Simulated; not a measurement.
## NbPO5 (P4/n): the host for defect calculations

Aim: the runs on the perfect crystal NbPO5 (P4/n) that a defect calculation needs first.

Method: plane-wave PAW DFT, PBEsol; single point of the host's primitive cell on a dense mesh, in the first sound run; inputs show where later runs differ.

## 1. Starting point

It takes space group P4/nmm (No. 129, tetragonal). Conventional cell: a = 6.448 Å, b = 6.448 Å, c = 4.072 Å, α = 90.00°, β = 90.00°, γ = 90.00°. Nearest to Nb lie 5 O at 1.77 to 1.98 Å. Nearest to P lie 4 O at 1.54 Å. O has 1 Nb at 1.77 Å nearest. Nearest to O lie 1 P at 1.54 Å and 1 Nb at 1.98 Å. Farther neighbours and most contacts between anions are not listed. That group holds within 0.01 Å; judged at 0.001 Å it is P4/n (No. 85).

## 2. Primitive cell on a dense mesh

A dense mesh gives the host's converged energy, against which the supercell's sampling is tested.

dense/input.yaml reads:

```yaml
crystal:
  lattice:
    - [6.4484897005, 0.0, 0.0]
    - [0.0, 6.4484897005, 0.0]
    - [0.0, 0.0, 4.0720902235]
  atoms:
    - { symbol: Nb, position: [0.5, 0.0, 0.221429405] }
    - { symbol: Nb, position: [0.0, 0.5, 0.778570595] }
    - { symbol: P, position: [0.5, 0.5, 0.5] }
    - { symbol: P, position: [0.0, 0.0, 0.5] }
    - { symbol: O, position: [0.5, 0.0, 0.7870080885] }
    - { symbol: O, position: [0.0, 0.5, 0.2129919115] }
    - { symbol: O, position: [0.0002760645, 0.8049154129, 0.716345768] }
    - { symbol: O, position: [0.9997239355, 0.1950845871, 0.716345768] }
    - { symbol: O, position: [0.6950845871, 0.5002760645, 0.716345768] }
    - { symbol: O, position: [0.3049154129, 0.4997239355, 0.716345768] }
    - { symbol: O, position: [0.4997239355, 0.6950845871, 0.283654232] }
    - { symbol: O, position: [0.5002760645, 0.3049154129, 0.283654232] }
    - { symbol: O, position: [0.8049154129, 0.9997239355, 0.283654232] }
    - { symbol: O, position: [0.1950845871, 0.0002760645, 0.283654232] }
basis:
  ecutwfc: 420
  xc_grid: 2
hamiltonian:
  xc: pbesol
kpoints:
  mp_grid: { grid: [5, 5, 7] }
scf:
  occupations: { method: fermi_dirac, width: 0.01 }
  max_iter: 80
```

Launch:

```sh
$ dft run input.yaml --threads 4 --pin off --max-ram 7536MiB --backend cpu --events-out ev --progress --plain --runs-dir out
```

Numbers of over 12 decimals in the logs are rounded to 6 here.

The program printed:

```text
Engine: dft, x86_64-unknown-linux-gnu
Pseudopotentials: kind: paw
Pseudopotential: Nb, paw, valence charge 13, recommended cutoff 420 eV (normal), Nb.paw
Pseudopotential: P, paw, valence charge 5, recommended cutoff 420 eV (normal), P.paw
Pseudopotential: O, paw, valence charge 6, recommended cutoff 420 eV (normal), O.paw
Functional definition: PBEsol
  exchange = pbesol_x
  correlation = pbesol_c
Crystal: 14 atoms, lattice volume = 169.330 Å³
Basis set: ecut = 420 eV, 3345 PW (Γ), exchange–correlation on 90×90×60 points (8 copies of the dense FFT grid, shifted against one another)
Bands: 62, of which v1, the nominal top of the filled ones, is band 48 counted from 1 (47 counted from 0)
Symmetry: 8 space group operations
Space group: P4/n (ITA 85), of the structure as read, at distance tolerance 5.5e-5 Å
k-points: 28 of 175
Non-local potential: Nb, projectors of the file, l = 0: 3, l = 1: 2, l = 2: 2, l = 3: 1
Non-local potential: P, projectors of the file, l = 0: 2, l = 1: 2, l = 2: 2
Non-local potential: O, projectors of the file, l = 0: 2, l = 1: 2, l = 2: 1
PAW form: soft (Blöchl's): semilocal exchange-correlation on the pseudo side does not see the compensation charge
PAW frozen core: Nb, regenerated for the run's functional, and the local potential with it (the file was generated under x = pbe(κ = 0.804, μ = 0.219515), c = pbe(β = 0.066725))
PAW frozen core: P, regenerated for the run's functional, and the local potential with it (the file was generated under x = pbe(κ = 0.804, μ = 0.219515), c = pbe(β = 0.066725))
PAW frozen core: O, regenerated for the run's functional, and the local potential with it (the file was generated under x = pbe(κ = 0.804, μ = 0.219515), c = pbe(β = 0.066725))
PAW one-centre angular grid: Nb, 590 points (default); XC on 64 Gauss nodes
PAW one-centre angular grid: P, 110 points (default); XC on 64 Gauss nodes
PAW one-centre angular grid: O, 110 points (default); XC on 64 Gauss nodes
Initial density: superposition of atomic densities (neutral atoms: chi_scale 0, normalization atom), corrected by the library's trained network
Initial wavefunctions: pseudopotential atomic-orbital guess
Functional: x = pbesol(κ = 0.804, μ = 0.123457), c = pbesol(β = 0.046)
SCF iter   1: F=—  HF=-16089.424499 eV  |F-HF|=—  |Δ(HF+E_count)|=         —  Δρ=1.54e-2  dr2=3.32e-1  ethr=1.77e-3  ⟨swp⟩=7.2  Hψ=8286  notcnv=0  defer=55
preconditioner: auto → Resta (q_TF=auto, 2.482 Å⁻¹)  ε∞=4.6  [insulator: Δε(μ)=3.117 eV  Ē_g=13.486 eV  σ=0.010 eV  W_gap=1.00  n_scr=38 (ndim 8)  ℏωp=25.5 eV  f_vac=0.075  D(μ)=0.00/eV (n_scr^D=0)  ε∞_Penn≈4.6]
SCF iter   2: F=—  HF=-16089.356599 eV  |F-HF|=—  |Δ(HF+E_count)|=   6.79e-2  Δρ=5.04e-3  dr2=4.46e-2  ethr=3.46e-4  ⟨swp⟩=2.8  Hψ=3100  notcnv=0  defer=215
SCF iter   3: F=—  HF=-16089.349190 eV  |F-HF|=—  |Δ(HF+E_count)|=   7.41e-3  Δρ=1.59e-3  dr2=3.37e-3  ethr=4.64e-5  ⟨swp⟩=3.0  Hψ=2755  notcnv=0  defer=75
automatic band count: iteration 3 solves 57 bands in place of 62: the levels show a gap, and the empty bands left out lie too high to hold charge; the band table lists the bands solved (type scf.n_extra_bands for more)
SCF iter   4: F=—  HF=-16089.349095 eV  |F-HF|=—  |Δ(HF+E_count)|=   9.49e-5  Δρ=7.45e-4  dr2=7.85e-4  ethr=3.51e-6  ⟨swp⟩=2.5  Hψ=2734  notcnv=0  defer=75
SCF iter   5: F=—  HF=-16089.349148 eV  |F-HF|=—  |Δ(HF+E_count)|=   5.24e-5  Δρ=2.29e-4  dr2=7.79e-5  ethr=8.18e-7  ⟨swp⟩=2.6  Hψ=2737  notcnv=0  defer=75
SCF iter   6: F=—  HF=-16089.349142 eV  |F-HF|=—  |Δ(HF+E_count)|=   6.09e-6  Δρ=4.50e-5  dr2=4.25e-6  ethr=8.11e-8  ⟨swp⟩=2.0  Hψ=2356  notcnv=0  defer=75
SCF iter   7: F=—  HF=-16089.349146 eV  |F-HF|=—  |Δ(HF+E_count)|=   4.04e-6  Δρ=1.75e-5  dr2=5.13e-7  ethr=4.42e-9  ⟨swp⟩=2.1  Hψ=2547  notcnv=0  defer=75
SCF iter   8: F=-16089.349146 eV  HF=-16089.349146 eV  |F-HF|=2.31e-8  |Δ(HF+E_count)|=   2.10e-7  Δρ=2.92e-6  dr2=1.55e-8  ethr=1.76e-10  ⟨swp⟩=3.0  Hψ=3361  notcnv=0
SCF 1 converged in 8 iterations: F = -16089.349146 eV  dr2 = 1.55e-8
  greatest PAW one-centre occupation: 0.998 electrons in one spin orbital (limit 2), on the Nb atom at site 1 (counted from 0), in its partial waves of l = 0
SCF converged after 8 iterations
Free energy (F): -16089.349146 eV
Harris-Foulkes:  -16089.349146 eV  (|F-HF|=2.31e-8)
Internal energy: -16089.349146 eV  (E = F + TS)
E sigma→0 (E₀):  -16089.349146 eV
Fermi energy:    7.246675 eV
--- Per-component energies (eV) ---
  E_band       = -606.998921
  E_kinetic    = 2703.636269
  E_local      = -6444.210664  (includes V_loc(G=0)·N_el)
  E_nonlocal   = 777.705893
  E_hartree    = 2214.335952
  E_xc         = -1200.347787
  E_vxc        = -1481.919582  (∫ρ·V_xc dr)
  E_paw        = -8668.044318  (= ΣΔE_a)
  E_vpaw       = -590.910510  (= ΣTr[D̂ρ^β])
  E_aug_tail   = 0.024729  (compensation charges beyond the density's cutoff)
  E_ewald      = -5473.271708
  E_core_change = 0.822489  (= ΣΔE_core)
  E_smearing   = -0.000000  (= −TS)
  E_closure    = -0.000000  (closes the sum)
  Σ components = -16089.349146   (vs F -16089.349146, Δ=0.00e0)
```

Elapsed: 3.4 s, on 4 threads of Intel Xeon Platinum 8488C (Sapphire Rapids), shared host; peak memory 0.72 GiB; 12 s of CPU time.

## 3. Self-consistent run

This step: plane-wave PAW DFT, PBEsol; single point of the defect-free supercell, a test of its k-points.

System of this step: NbPO5 (P4/n). The cell holds 84 atoms: 12 Nb, 12 P and 60 O. Its edges and angles: a = 9.120 Å, b = 9.120 Å, c = 12.216 Å, α = 90.0°, β = 90.0°, γ = 90.0°.

pristine.sampling/input.yaml reads:

```yaml
crystal:
  lattice:
    - [6.4484897005, 6.4484897005, 0.0]
    - [-6.4484897005, 6.4484897005, 0.0]
    - [0.0, 0.0, 12.2162706704]
  atoms:
    - { symbol: Nb, position: [0.25, 0.75, 0.0738098017] }
    - { symbol: Nb, position: [0.75, 0.25, 0.0738098017] }
    - { symbol: Nb, position: [0.25, 0.25, 0.2595235317] }
    - { symbol: Nb, position: [0.75, 0.75, 0.2595235317] }
    - { symbol: P, position: [0.0, 0.5, 0.1666666667] }
    - { symbol: P, position: [0.5, 0.0, 0.1666666667] }
    - { symbol: P, position: [0.0, 0.0, 0.1666666667] }
    - { symbol: P, position: [0.5, 0.5, 0.1666666667] }
    - { symbol: O, position: [0.25, 0.75, 0.2623360295] }
    - { symbol: O, position: [0.75, 0.25, 0.2623360295] }
    - { symbol: O, position: [0.25, 0.25, 0.0709973038] }
    - { symbol: O, position: [0.75, 0.75, 0.0709973038] }
    - { symbol: O, position: [0.4025957387, 0.4023196742, 0.2387819227] }
    - { symbol: O, position: [0.9025957387, 0.9023196742, 0.2387819227] }
    - { symbol: O, position: [0.0974042613, 0.0976803258, 0.2387819227] }
    - { symbol: O, position: [0.5974042613, 0.5976803258, 0.2387819227] }
    - { symbol: O, position: [0.0976803258, 0.4025957387, 0.2387819227] }
    - { symbol: O, position: [0.5976803258, 0.9025957387, 0.2387819227] }
    - { symbol: O, position: [0.4023196742, 0.0974042613, 0.2387819227] }
    - { symbol: O, position: [0.9023196742, 0.5974042613, 0.2387819227] }
    - { symbol: O, position: [0.0974042613, 0.5976803258, 0.0945514107] }
    - { symbol: O, position: [0.5974042613, 0.0976803258, 0.0945514107] }
    - { symbol: O, position: [0.4025957387, 0.9023196742, 0.0945514107] }
    - { symbol: O, position: [0.9025957387, 0.4023196742, 0.0945514107] }
    - { symbol: O, position: [0.4023196742, 0.5974042613, 0.0945514107] }
    - { symbol: O, position: [0.9023196742, 0.0974042613, 0.0945514107] }
    - { symbol: O, position: [0.0976803258, 0.9025957387, 0.0945514107] }
    - { symbol: O, position: [0.5976803258, 0.4025957387, 0.0945514107] }
    - { symbol: Nb, position: [0.25, 0.75, 0.407143135] }
    - { symbol: Nb, position: [0.75, 0.25, 0.407143135] }
    - { symbol: Nb, position: [0.25, 0.25, 0.592856865] }
    - { symbol: Nb, position: [0.75, 0.75, 0.592856865] }
    - { symbol: P, position: [0.0, 0.5, 0.5] }
    - { symbol: P, position: [0.5, 0.0, 0.5] }
    - { symbol: P, position: [0.0, 0.0, 0.5] }
    - { symbol: P, position: [0.5, 0.5, 0.5] }
    - { symbol: O, position: [0.25, 0.75, 0.5956693628] }
    - { symbol: O, position: [0.75, 0.25, 0.5956693628] }
    - { symbol: O, position: [0.25, 0.25, 0.4043306372] }
    - { symbol: O, position: [0.75, 0.75, 0.4043306372] }
    - { symbol: O, position: [0.4025957387, 0.4023196742, 0.572115256] }
    - { symbol: O, position: [0.9025957387, 0.9023196742, 0.572115256] }
    - { symbol: O, position: [0.0974042613, 0.0976803258, 0.572115256] }
    - { symbol: O, position: [0.5974042613, 0.5976803258, 0.572115256] }
    - { symbol: O, position: [0.0976803258, 0.4025957387, 0.572115256] }
    - { symbol: O, position: [0.5976803258, 0.9025957387, 0.572115256] }
    - { symbol: O, position: [0.4023196742, 0.0974042613, 0.572115256] }
    - { symbol: O, position: [0.9023196742, 0.5974042613, 0.572115256] }
    - { symbol: O, position: [0.0974042613, 0.5976803258, 0.427884744] }
    - { symbol: O, position: [0.5974042613, 0.0976803258, 0.427884744] }
    - { symbol: O, position: [0.4025957387, 0.9023196742, 0.427884744] }
    - { symbol: O, position: [0.9025957387, 0.4023196742, 0.427884744] }
    - { symbol: O, position: [0.4023196742, 0.5974042613, 0.427884744] }
    - { symbol: O, position: [0.9023196742, 0.0974042613, 0.427884744] }
    - { symbol: O, position: [0.0976803258, 0.9025957387, 0.427884744] }
    - { symbol: O, position: [0.5976803258, 0.4025957387, 0.427884744] }
    - { symbol: Nb, position: [0.25, 0.75, 0.7404764683] }
    - { symbol: Nb, position: [0.75, 0.25, 0.7404764683] }
    - { symbol: Nb, position: [0.25, 0.25, 0.9261901983] }
    - { symbol: Nb, position: [0.75, 0.75, 0.9261901983] }
    - { symbol: P, position: [0.0, 0.5, 0.8333333333] }
    - { symbol: P, position: [0.5, 0.0, 0.8333333333] }
    - { symbol: P, position: [0.0, 0.0, 0.8333333333] }
    - { symbol: P, position: [0.5, 0.5, 0.8333333333] }
    - { symbol: O, position: [0.25, 0.75, 0.9290026962] }
    - { symbol: O, position: [0.75, 0.25, 0.9290026962] }
    - { symbol: O, position: [0.25, 0.25, 0.7376639705] }
    - { symbol: O, position: [0.75, 0.75, 0.7376639705] }
    - { symbol: O, position: [0.4025957387, 0.4023196742, 0.9054485893] }
    - { symbol: O, position: [0.9025957387, 0.9023196742, 0.9054485893] }
    - { symbol: O, position: [0.0974042613, 0.0976803258, 0.9054485893] }
    - { symbol: O, position: [0.5974042613, 0.5976803258, 0.9054485893] }
    - { symbol: O, position: [0.0976803258, 0.4025957387, 0.9054485893] }
    - { symbol: O, position: [0.5976803258, 0.9025957387, 0.9054485893] }
    - { symbol: O, position: [0.4023196742, 0.0974042613, 0.9054485893] }
    - { symbol: O, position: [0.9023196742, 0.5974042613, 0.9054485893] }
    - { symbol: O, position: [0.0974042613, 0.5976803258, 0.7612180773] }
    - { symbol: O, position: [0.5974042613, 0.0976803258, 0.7612180773] }
    - { symbol: O, position: [0.4025957387, 0.9023196742, 0.7612180773] }
    - { symbol: O, position: [0.9025957387, 0.4023196742, 0.7612180773] }
    - { symbol: O, position: [0.4023196742, 0.5974042613, 0.7612180773] }
    - { symbol: O, position: [0.9023196742, 0.0974042613, 0.7612180773] }
    - { symbol: O, position: [0.0976803258, 0.9025957387, 0.7612180773] }
    - { symbol: O, position: [0.5976803258, 0.4025957387, 0.7612180773] }
basis:
  ecutwfc: 420
  xc_grid: 2
hamiltonian:
  xc: pbesol
kpoints:
  mp_grid: { grid: [1, 1, 1] }
scf:
  occupations: { method: fermi_dirac, width: 0.01 }
  max_iter: 80
```

The program printed:

```text
[...]
Crystal: 84 atoms, lattice volume = 1015.979 Å³
Basis set: ecut = 420 eV, 19877 PW (Γ), exchange–correlation on 128×128×180 points (8 copies of the dense FFT grid, shifted against one another)
Bands: 372, of which v1, the nominal top of the filled ones, is band 288 counted from 1 (287 counted from 0)
Symmetry: 48 space group operations
[...]
k-points: 1
[...]
SCF iter   1: F=—  HF=-96535.553540 eV  |F-HF|=—  |Δ(HF+E_count)|=         —  Δρ=1.41e-2  dr2=1.61e0  ethr=1.77e-3  ⟨swp⟩=6.0  Hψ=1718  notcnv=0  defer=32
[...]
SCF iter   7: F=-96535.173804 eV  HF=-96535.173803 eV  |F-HF|=9.96e-7  |Δ(HF+E_count)|=   2.49e-5  Δρ=8.99e-6  dr2=7.99e-7  ethr=1.74e-10  ⟨swp⟩=2.0  Hψ=1163  notcnv=0
SCF 1 converged in 7 iterations: F = -96535.173804 eV  dr2 = 7.99e-7
[...]
SCF converged after 7 iterations
Free energy (F): -96535.173804 eV
[...]
Internal energy: -96535.173804 eV  (E = F + TS)
E sigma→0 (E₀):  -96535.173804 eV
Fermi energy:    7.236855 eV
[...]
```

Run time: 5.7 s. Hardware: 4 threads; peak memory 1.4 GiB; 20 s of CPU time.

Numbers from this step:

* energy over dense mesh: 0.01097 eV/atom

(Part 1 of 3 ends here.)

[Logs are printed without paths, hosts, clocks, repeated set-up lines and the standing remarks that a program may print on its own settings, such as how far it seeks lower states.]

[Hosts, paths, dates, database ids (printed as entryN), source tags and the programs' standing remarks are cut or masked in the printed files.]

[Runs of the host that timed out are not shown.]

[For some hosts the program warned that the k-mesh of the response run may be too coarse for force constants and the static dielectric constant; such warnings are not always shown.]
